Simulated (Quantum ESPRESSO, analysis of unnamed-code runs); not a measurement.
## BN (P6_3/mmc): cell and dielectric tensors by ph.x

Aim: the relaxed cell of BN (P6_3/mmc) and its electronic and static dielectric tensors, which screen a charged defect from its periodic copies.

Main program and level: Quantum ESPRESSO 7.5; Quantum ESPRESSO plane-wave DFT, PBEsol, GBRV 1.5 PBEsol potentials.

## Step 1: Starting point

Symmetry: P6_3/mmc, No. 194, hexagonal system. The conventional cell has a = 2.512 Å, b = 2.512 Å, c = 7.707 Å, α = 90.00°, β = 90.00°, γ = 120.00°. Nearest to B lie 3 N at 1.45 Å. N has 3 B at 1.45 Å nearest. Farther neighbours and most contacts between anions are not listed.

## Step 2: Relaxing cell and atoms

Linear response needs a structure at rest, so cell and atoms are relaxed first, and a last SCF run takes the basis of the final cell.

Contents of pw.in:

```
&CONTROL
  calculation = 'vc-relax'
  prefix = 'pwscf'
  outdir = './tmp'
  pseudo_dir = './pseudo'
  tprnfor = .true.
  tstress = .true.
  disk_io = 'low'
  nstep = 70
  forc_conv_thr = 0.00019
  etot_conv_thr = 0.0001
/
&SYSTEM
  ibrav = 0
  A = 2.5124282
  nat = 4
  ntyp = 2
  ecutwfc = 40
  ecutrho = 324
  nbnd = 12
  occupations = 'fixed'
/
&ELECTRONS
  conv_thr = 4d-09
  electron_maxstep = 100
  mixing_beta = 0.5
/
&IONS
  ion_dynamics = 'bfgs'
/
&CELL
  press_conv_thr = 0.3
/
ATOMIC_SPECIES
B     10.8100 b_pbesol_v1.4.uspp.F.UPF
N     14.0070 n_pbesol_v1.2.uspp.F.UPF
CELL_PARAMETERS alat
   1.0000000000    0.0000000000    0.0000000000
  -0.5000000000    0.8660254251    0.0000000000
   0.0000000000    0.0000000000    3.0676558240
ATOMIC_POSITIONS alat
B     -0.0000000050    0.5773502863    0.7669139560
B      0.5000000050    0.2886751388    2.3007418680
N     -0.0000000050    0.5773502863    2.3007418680
N      0.5000000050    0.2886751388    0.7669139560
K_POINTS automatic
12 12 4 0 0 0
```

Started as:

```sh
$ OMP_NUM_THREADS=1 mpirun -n 4 pw.x -nk 4 -in pw.in > pw.out
```

What it wrote:

```text
[shortened: banners, details of potentials and solvers, and blank lines are left out]
     Message from routine setup:
     using ibrav=0 with symmetry is DISCOURAGED, use correct ibrav instead
     K-points division:     npool     =       4
     G-vector sticks info
     bravais-lattice index     =            0
     lattice parameter (alat)  =       4.7478  a.u.
     unit-cell volume          =     284.3249 (a.u.)^3
     number of atoms/cell      =            4
     number of atomic types    =            2
     number of electrons       =        16.00
     number of Kohn-Sham states=           12
     kinetic-energy cutoff     =      40.0000  Ry
     charge density cutoff     =     324.0000  Ry
     scf convergence threshold =      4.0E-09
     mixing beta               =       0.5000
     number of iterations used =            8  plain     mixing
     energy convergence thresh.=      1.0E-04
     force convergence thresh. =      1.9E-04
     press convergence thresh. =      3.0E-01
     Exchange-correlation= SLA  PW   PSX  PSC
                           (   1   4  10   8   0   0   0)
     nstep                     =           70
     crystal axes: (cart. coord. in units of alat)
               a(1) = (   1.000000   0.000000   0.000000 )
               a(2) = (  -0.500000   0.866025   0.000000 )
               a(3) = (   0.000000   0.000000   3.067656 )
     PseudoPot. # 1 for B  read from file:
     b_pbesol_v1.4.uspp.F.UPF
     Pseudo is Ultrasoft + core correction, Zval =  3.0
     PseudoPot. # 2 for N  read from file:
     n_pbesol_v1.2.uspp.F.UPF
     Pseudo is Ultrasoft + core correction, Zval =  5.0
     atomic species   valence    mass     pseudopotential
     B                 3.00    10.81000     B ( 1.00)
     N                 5.00    14.00700     N ( 1.00)
     24 Sym. Ops., with inversion, found (12 have fractional translation)
     site n.     atom                  positions (alat units)
         1        B      tau(   1) = (  -0.0000000   0.5773503   0.7669140  )
         2        B      tau(   2) = (   0.5000000   0.2886751   2.3007419  )
[...]
number of k points=    57
                       cart. coord. in units 2pi/alat
        k(    1) = (   0.0000000   0.0000000   0.0000000), wk =   0.0034722
        k(    2) = (   0.0000000   0.0000000   0.0814955), wk =   0.0069444
[...]
Dense  grid:    28025 G-vectors     FFT dimensions: (  27,  27,  90)
     Smooth grid:     9767 G-vectors     FFT dimensions: (  20,  20,  60)
     starting charge      15.9994, renormalised to      16.0000
     Self-consistent Calculation
     iteration #  1     ecut=    40.00 Ry     beta= 0.50
     total energy              =     -53.11640829 Ry
     estimated scf accuracy    <       0.76745664 Ry
     iteration #  2     ecut=    40.00 Ry     beta= 0.50
[...]
total energy              =     -53.28731513 Ry
     estimated scf accuracy    <       0.00000041 Ry
     iteration #  8     ecut=    40.00 Ry     beta= 0.50
[...]
k = 0.0000 0.0000 0.0000 (  1241 PWs)   bands (ev):
   -14.4407 -14.3524  -2.5528  -1.5624   1.8333   1.8333   1.8408   1.8408
     7.6341  11.6337  14.0871  14.6499
          k = 0.0000 0.0000 0.0815 (  1223 PWs)   bands (ev):
   -14.4280 -14.3656  -2.4251  -1.7287   1.8344   1.8344   1.8397   1.8397
     8.0825  10.7382  14.6230  14.6482
     [... the bands of further k-points are left out ...]
     highest occupied, lowest unoccupied level (ev):     3.1601    7.5668
!    total energy              =     -53.28731521 Ry
     estimated scf accuracy    <          3.8E-09 Ry
[...]
convergence has been achieved in   8 iterations
     Forces acting on atoms (cartesian axes, Ry/au):
     atom    1 type  1   force =     0.00000000    0.00000000   -0.00000000
     atom    2 type  1   force =    -0.00000000   -0.00000000   -0.00000000
[...]
Total force =     0.000000     Total SCF correction =     0.000000
          total   stress  (Ry/bohr**3)                   (kbar)     P=      -18.54
  -0.00017556  -0.00000000   0.00000000          -25.83       -0.00        0.00
  -0.00000000  -0.00017556   0.00000000           -0.00      -25.83        0.00
[...]
number of scf cycles    =   1
     number of bfgs steps    =   0
     enthalpy           new  =     -53.2873152125 Ry
     new trust radius        =       0.0148016492 bohr
[...]
new unit-cell volume =    281.64480 a.u.^3 (    41.73545 Ang^3 )
[...]
CELL_PARAMETERS (alat=  4.74780121)
   0.995610928  -0.000000000   0.000000000
  -0.497805464   0.862224378   0.000000000
[...]
ATOMIC_POSITIONS (alat)
B               -0.0000000050        0.5748162546        0.7663977431
B                0.4978054691        0.2874081230        2.2991932293
[...]
Self-consistent Calculation
     iteration #  1     ecut=    40.00 Ry     beta= 0.50
     total energy              =     -53.28740183 Ry
     estimated scf accuracy    <       0.00008754 Ry
     iteration #  2     ecut=    40.00 Ry     beta= 0.50
[...]
[... 90 further cycles ...]
[...]
total energy              =     -53.28778581 Ry
     estimated scf accuracy    <          7.3E-11 Ry
     iteration # 12     ecut=    40.00 Ry     beta= 0.50
     End of self-consistent calculation
          k = 0.0000 0.0000 0.0000 (  1119 PWs)   bands (ev):
   -13.6173 -13.4211  -1.9750  -0.3242   2.7630   2.7630   2.7840   2.7840
     8.8469  13.5903  15.5897  15.6684
          k =-0.0000-0.0000 0.0895 (  1113 PWs)   bands (ev):
   -13.5896 -13.4510  -1.7707  -0.6160   2.7661   2.7661   2.7810   2.7810
     9.4492  12.6627  15.6013  15.6015
     [... the bands of further k-points are left out ...]
     highest occupied, lowest unoccupied level (ev):     4.0757    8.3442
!    total energy              =     -53.28778581 Ry
     estimated scf accuracy    <          6.8E-12 Ry
     The total energy is the sum of the following terms:
     one-electron contribution =     -20.38384846 Ry
     hartree contribution      =      18.09761627 Ry
     xc contribution           =     -16.75019535 Ry
     ewald contribution        =     -34.25135827 Ry
     convergence has been achieved in  12 iterations
     Forces acting on atoms (cartesian axes, Ry/au):
     atom    1 type  1   force =     0.00000000    0.00000000    0.00000000
     atom    2 type  1   force =    -0.00000000   -0.00000000   -0.00000000
[...]
Total force =     0.000000     Total SCF correction =     0.000000
          total   stress  (Ry/bohr**3)                   (kbar)     P=       -0.24
  -0.00000170  -0.00000000   0.00000000           -0.25       -0.00        0.00
  -0.00000000  -0.00000170   0.00000000           -0.00       -0.25        0.00
[...]
JOB DONE.
```

Wall time 36 s (4 MPI ranks of Arm Neoverse V1, shared host); peak memory 0.26 GiB; 2.4 min of CPU time.

The volume goes from 42.13 to 38.18 Å³, a change of -9.4 %.

## Step 3: Response to a field and to displacements

After an SCF run on the relaxed cell, ph.x solves the response to a uniform field (electronic tensor, Born charges) and to each displacement at the zone centre; dynmat.x imposes the sum rule and adds the polar modes' share, which gives the static tensor.

Contents of pw.in:

```
&CONTROL
  calculation = 'scf'
  prefix = 'pwscf'
  outdir = './tmp'
  pseudo_dir = './pseudo'
  tprnfor = .true.
  disk_io = 'low'
/
&SYSTEM
  ibrav = 0
  A = 2.50574197
  nat = 4
  ntyp = 2
  ecutwfc = 40
  ecutrho = 324
  nbnd = 12
  occupations = 'fixed'
/
&ELECTRONS
  conv_thr = 4d-09
  electron_maxstep = 100
  mixing_beta = 0.5
/
ATOMIC_SPECIES
B     10.8100 b_pbesol_v1.4.uspp.F.UPF
N     14.0070 n_pbesol_v1.2.uspp.F.UPF
CELL_PARAMETERS alat
   1.0000000011    0.0000000000    0.0000000000
  -0.5000000005    0.8660254262    0.0000000000
   0.0000000000    0.0000000000    2.8020604522
ATOMIC_POSITIONS alat
B     -0.0000000050    0.5773502870    0.7005151130
B      0.5000000055    0.2886751392    2.1015453391
N     -0.0000000050    0.5773502870    2.1015453391
N      0.5000000055    0.2886751392    0.7005151130
K_POINTS automatic
10 10 4 0 0 0
```

Contents of ph.in:

```
dielectric tensors
&INPUTPH
  prefix = 'pwscf'
  outdir = './tmp'
  tr2_ph = 1d-15
  epsil = .true.
  trans = .true.
  fildyn = 'dyn'
  alpha_mix(1) = 0.5
/
0.0 0.0 0.0
```

Contents of dynmat.in:

```
&INPUT
  fildyn = 'dyn'
  asr = 'crystal'
  lperm = .true.
/
```

Started as:

```sh
$ OMP_NUM_THREADS=1 mpirun -n 4 pw.x -nk 4 -in pw.in > pw.out
$ OMP_NUM_THREADS=1 mpirun -n 4 ph.x -nk 4 -in ph.in > ph.out
$ OMP_NUM_THREADS=1 dynmat.x -in dynmat.in > dynmat.out
```

What it wrote:

```text
[shortened: banners, details of potentials and solvers, and blank lines are left out]
[banner, memory and clock lines left out]
     ./tmp/pwscf.save/
     IMPORTANT: XC functional enforced from input :
     Exchange-correlation= PBESOL
                           (   1   4  10   8   0   0   0)
     Any further DFT definition will be discarded
     Please, verify this is what you really want
     G-vector sticks info
     Number and degeneracy of irreps per q-point
       N         xq(1)         xq(2)         xq(3)   N irreps
       1   0.000000000   0.000000000   0.000000000       8
        1   1   2   2   1   1   2   2
     Calculation of q =    0.0000000   0.0000000   0.0000000
     dielectric tensors
     bravais-lattice index     =            0
     lattice parameter (alat)  =       4.7352  a.u.
     unit-cell volume          =     257.6403 (a.u.)^3
     number of atoms/cell      =            4
     number of atomic types    =            2
     kinetic-energy cut-off    =      40.0000  Ry
     charge density cut-off    =     324.0000  Ry
     convergence threshold     =      1.0E-15
     beta                      =       0.5000
     number of iterations used =            4
     Exchange-correlation= PBESOL
                           (   1   4  10   8   0   0   0)
     crystal axes: (cart. coord. in units of alat)
               a(1) = (  1.0000  0.0000  0.0000 )
               a(2) = ( -0.5000  0.8660  0.0000 )
               a(3) = (  0.0000  0.0000  2.8021 )
     Atoms inside the unit cell:
     site n.  atom      mass           positions (alat units)
        1  B      10.8100   tau(    1) = (   -0.00000    0.57735    0.70052  )
        2  B      10.8100   tau(    2) = (    0.50000    0.28868    2.10155  )
        3  N      14.0070   tau(    3) = (   -0.00000    0.57735    2.10155  )
        4  N      14.0070   tau(    4) = (    0.50000    0.28868    0.70052  )
     Computing dynamical matrix for
                    q = (   0.0000000   0.0000000   0.0000000 )
     25 Sym.Ops. (with q -> -q+G )
     G cutoff =  184.0160  (  25451 G-vectors)     FFT grid: ( 27, 27, 80)
     G cutoff =   90.8721  (   8909 G-vectors)  smooth grid: ( 20, 20, 54)
     number of k points=    42
                       cart. coord. in units 2pi/alat
        k(    1) = (   0.0000000   0.0000000   0.0000000), wk =   0.0050000
[... left out ...]
     PseudoPot. # 1 for B  read from file:
     b_pbesol_v1.4.uspp.F.UPF
     Pseudo is Ultrasoft + core correction, Zval =  3.0
     PseudoPot. # 2 for N  read from file:
     n_pbesol_v1.2.uspp.F.UPF
     Pseudo is Ultrasoft + core correction, Zval =  5.0
     Mode symmetry, D_6h(6/mmm) point group:
     Electric field:
     Dielectric constant
     Born effective charges as d Force / d E
     Atomic displacements:
     There are    8 irreducible representations
     Representation     1      1 modes -  To be done
     Representation     2      1 modes -  To be done
     Representation     3      2 modes -  To be done
     Representation     4      2 modes -  To be done
     Representation     5      1 modes -  To be done
     Representation     6      1 modes -  To be done
     Representation     7      2 modes -  To be done
[... left out ...]
      Ex  (        2.71009        0.00000        0.00000 )
      Ey  (        0.00000        2.71009        0.00000 )
      Ez  (        0.00000       -0.00000        0.65393 )
           atom    2  B     Mean Z*:        2.02470
      Ex  (        2.71009        0.00000        0.00000 )
      Ey  (        0.00000        2.71009       -0.00000 )
      Ez  (        0.00000        0.00000        0.65393 )
           atom    3  N     Mean Z*:       -2.02123
      Ex  (       -2.70680        0.00000       -0.00000 )
      Ey  (        0.00000       -2.70680        0.00000 )
      Ez  (        0.00000        0.00000       -0.65007 )
           atom    4  N     Mean Z*:       -2.02123
      Ex  (       -2.70680        0.00000       -0.00000 )
      Ey  (        0.00000       -2.70680        0.00000 )
      Ez  (       -0.00000       -0.00000       -0.65007 )
          Effective charges Sum: Mean:        0.00695
              0.00657        0.00000       -0.00000
[... left out ...]
          Effective charges (d Force / dE) in cartesian axis with asr applied:
           atom    1  B     Mean Z*:        2.02296
      E*x (        2.70845       -0.00000        0.00000 )
      E*y (       -0.00000        2.70845       -0.00000 )
      E*z (        0.00000       -0.00000        0.65200 )
           atom    2  B     Mean Z*:        2.02296
      E*x (        2.70845       -0.00000        0.00000 )
      E*y (       -0.00000        2.70845       -0.00000 )
      E*z (        0.00000        0.00000        0.65200 )
           atom    3  N     Mean Z*:       -2.02296
      E*x (       -2.70845        0.00000       -0.00000 )
      E*y (        0.00000       -2.70845        0.00000 )
      E*z (        0.00000        0.00000       -0.65200 )
           atom    4  N     Mean Z*:       -2.02296
      E*x (       -2.70845        0.00000       -0.00000 )
      E*y (        0.00000       -2.70845        0.00000 )
      E*z (       -0.00000       -0.00000       -0.65200 )
     Representation #   1 mode #   1
     Self-consistent Calculation
[... left out ...]
     Self-consistent Calculation
[... left out ...]
     Self-consistent Calculation
[... left out ...]
          Dielectric constant in cartesian axis
          (       4.611714396      -0.000000000       0.000000000 )
          (      -0.000000000       4.611714217      -0.000000000 )
          (       0.000000000      -0.000000000       2.503392098 )
[... left out ...]
     freq (    1) =      -0.800436 [THz] =     -26.699679 [cm-1]
     freq (    2) =      -0.424370 [THz] =     -14.155466 [cm-1]
     freq (    3) =      -0.424370 [THz] =     -14.155465 [cm-1]
     freq (    4) =       0.943364 [THz] =      31.467244 [cm-1]
     freq (    5) =       0.943364 [THz] =      31.467245 [cm-1]
     freq (    6) =       1.797614 [THz] =      59.961955 [cm-1]
     freq (    7) =      22.624639 [THz] =     754.676723 [cm-1]
     freq (    8) =      23.830303 [THz] =     794.893349 [cm-1]
     freq (    9) =      40.900911 [THz] =    1364.307521 [cm-1]
     freq (   10) =      40.900912 [THz] =    1364.307555 [cm-1]
     freq (   11) =      40.905286 [THz] =    1364.453462 [cm-1]
     freq (   12) =      40.905287 [THz] =    1364.453495 [cm-1]
[... left out ...]
     freq (   1-   1) =        -26.7  [cm-1]   --> A_2u            I
     freq (   2-   3) =        -14.2  [cm-1]   --> E_1u            I
     freq (   4-   5) =         31.5  [cm-1]   --> E_2g            R
     freq (   6-   6) =         60.0  [cm-1]   --> B_1g
     freq (   7-   7) =        754.7  [cm-1]   --> A_2u            I
     freq (   8-   8) =        794.9  [cm-1]   --> B_1g
     freq (   9-  10) =       1364.3  [cm-1]   --> E_2g            R
     freq (  11-  12) =       1364.5  [cm-1]   --> E_1u            I
```

Run time: 51 s. Hardware: 4 MPI ranks; peak memory 0.3 GiB; 3.4 min of CPU time.

dynmat.x ends with

```
# mode   [cm-1]    [THz]      IR
    1     -0.00   -0.0000    0.0000
    2      0.00    0.0000    0.0000
    3      0.00    0.0000    0.0000
    4     31.47    0.9434    0.0000
    5     31.47    0.9434    0.0000
    6     59.96    1.7976    0.0000
    7    754.81   22.6287    3.2149
    8    794.89   23.8303    0.0000
    9   1364.31   40.9009    0.0000
   10   1364.31   40.9009    0.0000
   11   1364.48   40.9061   55.4775
   12   1364.48   40.9061   55.4775

Electronic dielectric permittivity tensor (relative, adimensional)
         4.611714   -0.000000    0.000000
        -0.000000    4.611714   -0.000000
         0.000000   -0.000000    2.503392

 ... with zone-center polar mode contributions
         6.276347   -0.000000    0.000000
        -0.000000    6.276347   -0.000000
         0.000000   -0.000000    2.818621
```

Electronic dielectric tensor:

```
4.61 0.00 0.00
0.00 4.61 0.00
0.00 0.00 2.50
```

Static dielectric tensor:

```
6.28 0.00 0.00
0.00 6.28 0.00
0.00 0.00 2.82
```

Optical modes at the zone centre without the long-range field (cm⁻¹): 31, 31, 60, 755, 795, 1364, 1364, 1364, 1364.

## Step 4: What came out

```json
{
  "electronic dielectric constant, mean": "3.91",
  "static dielectric constant, mean": "5.12",
  "lowest optical mode": "31 cm⁻¹",
  "highest optical mode without the long-range field": "1364 cm⁻¹"
}
```

In words: The electrons alone screen by 3.91 on average and the ions raise this to 5.12, so the ions give 24 % of the static constant. The static tensor is anisotropic, from 2.82 to 6.28. All optical modes are real, so the cell is stable against zone-centre distortions; other wavevectors weren't tested. Before the sum rule the lowest modes stood at -27 cm⁻¹, a measure of the numerical error of soft modes. A semilocal functional tends to give too large an electronic constant, the mesh wasn't converged for it, and all is harmonic and at 0 K.

[Logs are printed without paths, hosts, clocks, repeated set-up lines and the standing remarks that a program may print on its own settings, such as how far it seeks lower states.]

[Hosts, paths, dates, database ids (printed as entryN), source tags and the programs' standing remarks are cut or masked in the printed files.]
